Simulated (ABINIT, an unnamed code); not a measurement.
# AlHO2 (Pnnm): G0W0 with ABINIT, start to end, part 3 of 3

Wanted: ground state, empty states, screening and self-energy for AlHO2 (Pnnm).

ABINIT 10.8.3; LDA and many-body steps on it, plane waves. Known limits of the many-body steps: not at the basis limit; coarse k mesh.

So far. Step 4 (Empty states on the mesh, 2×2×4 mesh, 116 bands): On this mesh the gap is 5.900 eV. Step 5 (Screening, 2×2×4 mesh, 108 bands, screening to 176.9 eV): Local fields lower ε∞ by 7 %. On a Γ-centred mesh this coarse the value itself is usually too large, while a short band sum pulls it down.

### Step 6. Self-energy, 2×2×4 mesh, 108 bands, screening to 176.9 eV

The self-energy is evaluated for the states that the input lists, and the levels follow from it, in one-shot runs by the linearised quasiparticle equation.

This step: G0W0 on LDA, plane waves, norm-conserving pseudopotentials.

The input, run.abi:

```
acell 3*1.0 Angstrom
rprim 
  4.186247000000 0.000000000000 0.000000000000
  0.000000000000 4.734166000000 0.000000000000
  0.000000000000 0.000000000000 2.862746000000
ntypat 3
znucl 13 1 8
natom 8
typat 1 1 2 2 3 3 3 3
xred 
  0.500000000000 0.500000000000 0.500000000000
  0.000000000000 -0.000000000000 0.000000000000
  0.500000000000 -0.000000000000 0.500000000000
  0.000000000000 0.500000000000 0.000000000000
  0.739083000000 0.145168000000 0.500000000000
  0.260917000000 0.854832000000 0.500000000000
  0.760917000000 0.645168000000 0.000000000000
  0.239083000000 0.354832000000 0.000000000000
pp_dirpath "pseudos"
pseudos "Al.upf, H.upf, O.upf"
ecut 36
ngkpt 2 2 4
nshiftk 1
shiftk 0 0 0
kptopt 1
chksymbreak 0
istwfk *1
occopt 1
irdwfk 1
optdriver 4
nband 108
gwcalctyp 0
ecutsigx 36
symsigma 1
nkptgw 1
kptgw 
  0.0000000000 0.0000000000 0.0000000000
bdgw 
  15 18
ecuteps 6.5
irdscr 1
ppmodel 1
indata_prefix "in"
outdata_prefix "out"
tmpdata_prefix "tmp"
```

Started as:

```
OMP_NUM_THREADS=1 mpirun -n 4 abinit run.abi > log
```

Numbers of over 12 decimals in the logs are rounded to 6 here.

The program printed:

```text
.Version 10.8.3 of ABINIT. v10.8.2 released Aug 2026.

 Symmetries : space group Pn n m (# 58); Bravais oP (primitive ortho.)
[... echo of the input left out ...]
== DATASET  1 ==================================================================
-   mpi_nproc: 4, omp_nthreads: 1 (-1 if OMP is not activated)

--- !DatasetInfo
iteration_state: {dtset: 1, }
dimensions: {natom: 8, nkpt: 12, mband: 108, nsppol: 1, nspinor: 1, nspden: 1, mpw: 3976, }
cutoff_energies: {ecut:  36.0, pawecutdg:  -1.0, }
electrons: {nelect:   3.20000000E+01, charge:   0.00000000E+00, occopt:   1.00000000E+00, tsmear:   1.00000000E-02, }

 SIGMA: Calculation of the GW corrections

 Based on a program developped by R.W. Godby, V. Olevano, G. Onida, and L. Reining.
 Incorporated in ABINIT by V. Olevano, G.-M. Rignanese, and M. Torrent.
.Using double precision arithmetic ; gwpc =  8

[... cell and pseudopotentials left out ...]
--------------------------------------------------------------------------------

 ==== K-mesh for the wavefunctions ====
 Number of points in the irreducible wedge :    12
[... list of points left out ...]
 Together with  8 symmetry operations and time-reversal symmetry
 yields    16 points in the full Brillouin Zone.

 ==== Q-mesh for screening function ====
 Number of points in the irreducible wedge :    12
[... list of points left out ...]
 Together with  8 symmetry operations and time-reversal symmetry
 yields    16 points in the full Brillouin Zone.

 vcoul_init : cutoff-mode = AUXILIARY_FUNCTION
 q-points for optical limit:   1
     1)      0.000010    0.000020    0.000030
 setmesh: FFT mesh size selected  =    48x   54x   32
          total number of points  =        82944

 Number of electrons calculated from density =   32.0000; Expected =   32.0000
 average of density, n =  0.083580
 r_s =    1.4188
 omega_plasma =   27.8873 [eV]

 === KS Band Gaps ===
  >>>> For spin  1
   Minimum direct gap =   5.9000 [eV], located at k-point      :   0.0000  0.0000  0.0000
   Fundamental gap    =   5.9000 [eV], Top of valence bands at :   0.0000  0.0000  0.0000
                                       Bottom of conduction at :   0.0000  0.0000  0.0000
 SIGMA fundamental parameters:
 PLASMON POLE MODEL  1
 number of plane-waves for SigmaX                 3947
 number of plane-waves for SigmaC and W            297
 number of plane-waves for wavefunctions          3947
 number of bands                                   108
 number of independent spin polarizations            1
 number of spinorial components                      1
 number of k-points in IBZ                          12
 number of q-points in IBZ                          12
 number of symmetry operations                       8
 number of k-points in BZ                           16
 number of q-points in BZ                           16
 number of frequencies for dSigma/dE                 9
 frequency step for dSigma/dE [eV]                0.25
 number of omega for Sigma on real axis              0
 max omega for Sigma on real axis  [eV]           0.00
 zcut for avoiding poles [eV]                     0.10

 EPSILON^-1 parameters (SCR file):
 dimension of the eps^-1 matrix on file            297
 dimension of the eps^-1 matrix used               297
 number of plane-waves for wavefunctions          3947
 number of bands                                   108
 number of q-points in IBZ                          12
 number of frequencies                               2
 number of real frequencies                          1
 number of imag frequencies                          1

 matrix elements of self-energy operator (all in [eV])

 Perturbative Calculation

--- !SelfEnergy_ee
iteration_state: {dtset: 1, }
kpoint     : [   0.000,    0.000,    0.000, ]
spin       : 1
KS_gap     :    5.900
QP_gap     :    8.300
Delta_QP_KS:    2.400
data: !SigmaeeData |
     Band     E0 <VxcDFT>   SigX SigC(E0)      Z dSigC/dE  Sig(E)    E-E0       E
       15   4.397 -20.446 -25.821   4.205   0.815  -0.227 -21.400  -0.954   3.443
       16   4.444 -20.694 -25.955   4.118   0.816  -0.225 -21.627  -0.933   3.511
       17  10.344 -14.137  -8.926  -3.484   0.850  -0.177 -12.669   1.467  11.811
       18  13.181 -10.275  -4.623  -3.847   0.868  -0.152  -8.708   1.566  14.747

== END DATASET(S) ==============================================================
================================================================================

 -outvars: echo values of variables after computation  --------
           etotal      0.0000000000E+00
            nband         108
             nkpt          12
          spgroup          58
 [... the other variables as echoed above ...]

 Calculation completed.
```

Numbers from this step:

| Item | Value |
| --- | --- |
| G0W0 gap on the points computed | 8.3 eV |
| starting gap on the mesh | 5.900 eV |
| k of the valence top | 0, 0, 0 |
| k of the conduction bottom | 0, 0, 0 |
| Z at the valence top | 0.816 |
| Z at the conduction bottom | 0.85 |
| least direct G0W0 gap on the computed points | 8.3 eV |

The gap on the mesh goes from 5.90 eV to 8.30 eV, a correction of +2.40 eV.

Limits: finite bands, cutoff and mesh; coarse k mesh. v1 is the top filled band, c1 the lowest empty one. Levels before and after the correction, in eV, zero at the valence-band top of each column:

|  | conduction bottom | valence top |
| --- | --- | --- |
| Kohn-Sham | 5.90 | 0.00 |
| G0W0 | 8.30 | 0.00 |

|  | level | energy (eV) |
| --- | --- | --- |
| Kohn-Sham | Γ v2 | -0.046 |
| Kohn-Sham | Γ v1 | 0.000 |
| Kohn-Sham | Γ c1 | 5.900 |
| Kohn-Sham | Γ c2 | 8.737 |
| G0W0 | Γ v2 | -0.068 |
| G0W0 | Γ v1 | 0.000 |
| G0W0 | Γ c1 | 8.300 |
| G0W0 | Γ c2 | 11.236 |

### Step 8. What came out

* LDA gap: 5.90 eV, direct
* G0W0 gap on the mesh: 8.30 eV
* GW settings: 2×2×4 mesh, 108 bands, screening to 176.9 eV, Godby-Needs plasmon pole
* known limits: not at the basis limit; coarse k mesh

What this shows: G0W0 moves the gap on the mesh from 5.90 eV to 8.30 eV (+2.40 eV), with Z of 0.82 and 0.85 at the edges. Local fields lower the RPA ε∞ on this mesh from 3.31 to 3.07; a Γ-centred mesh this coarse tends to raise both, most where the direct gap is narrow, while a short band sum lowers them. Only 1 of the mesh's irreducible points was corrected, so a valley elsewhere could overtake. The dearest step here is «empty states on the mesh». Bands and cutoff are finite, so the gap is not at the basis limit. The miss can reach some tenths of an eV and take either sign; the mesh is an error of its own. In the G0W0 run levels were corrected at 1 k point alone, so a gap called «on the mesh» is the least over those, and an edge elsewhere would be missed. The 2×2×4 mesh is coarse for this cell, which bears on the long-range parts of exchange and screening.

[Paths, hosts, dates, memory and timing lines, banners, echoed tables and standing remarks are left out of the program output.]

[Logs are printed without paths, hosts, clocks, repeated set-up lines and the standing remarks that a program may print on its own settings, such as how far it seeks lower states.]

[Runs of the session that timed out or met a known fault of the program may be left out.]

[Hosts, paths, dates, database ids (printed as entryN), source tags and the programs' standing remarks are cut or masked in the printed files.]

[G0W0 gaps are taken among the corrected bands and points alone; a level outside them can change the order at an edge.]

[Where the unnamed code stands beside ABINIT at settings called matched, ABINIT's density can come from a denser mesh and the files from another edition; pairs whose starting gaps differed by over 0.03 eV were left out, so agreement reads better than it is.]
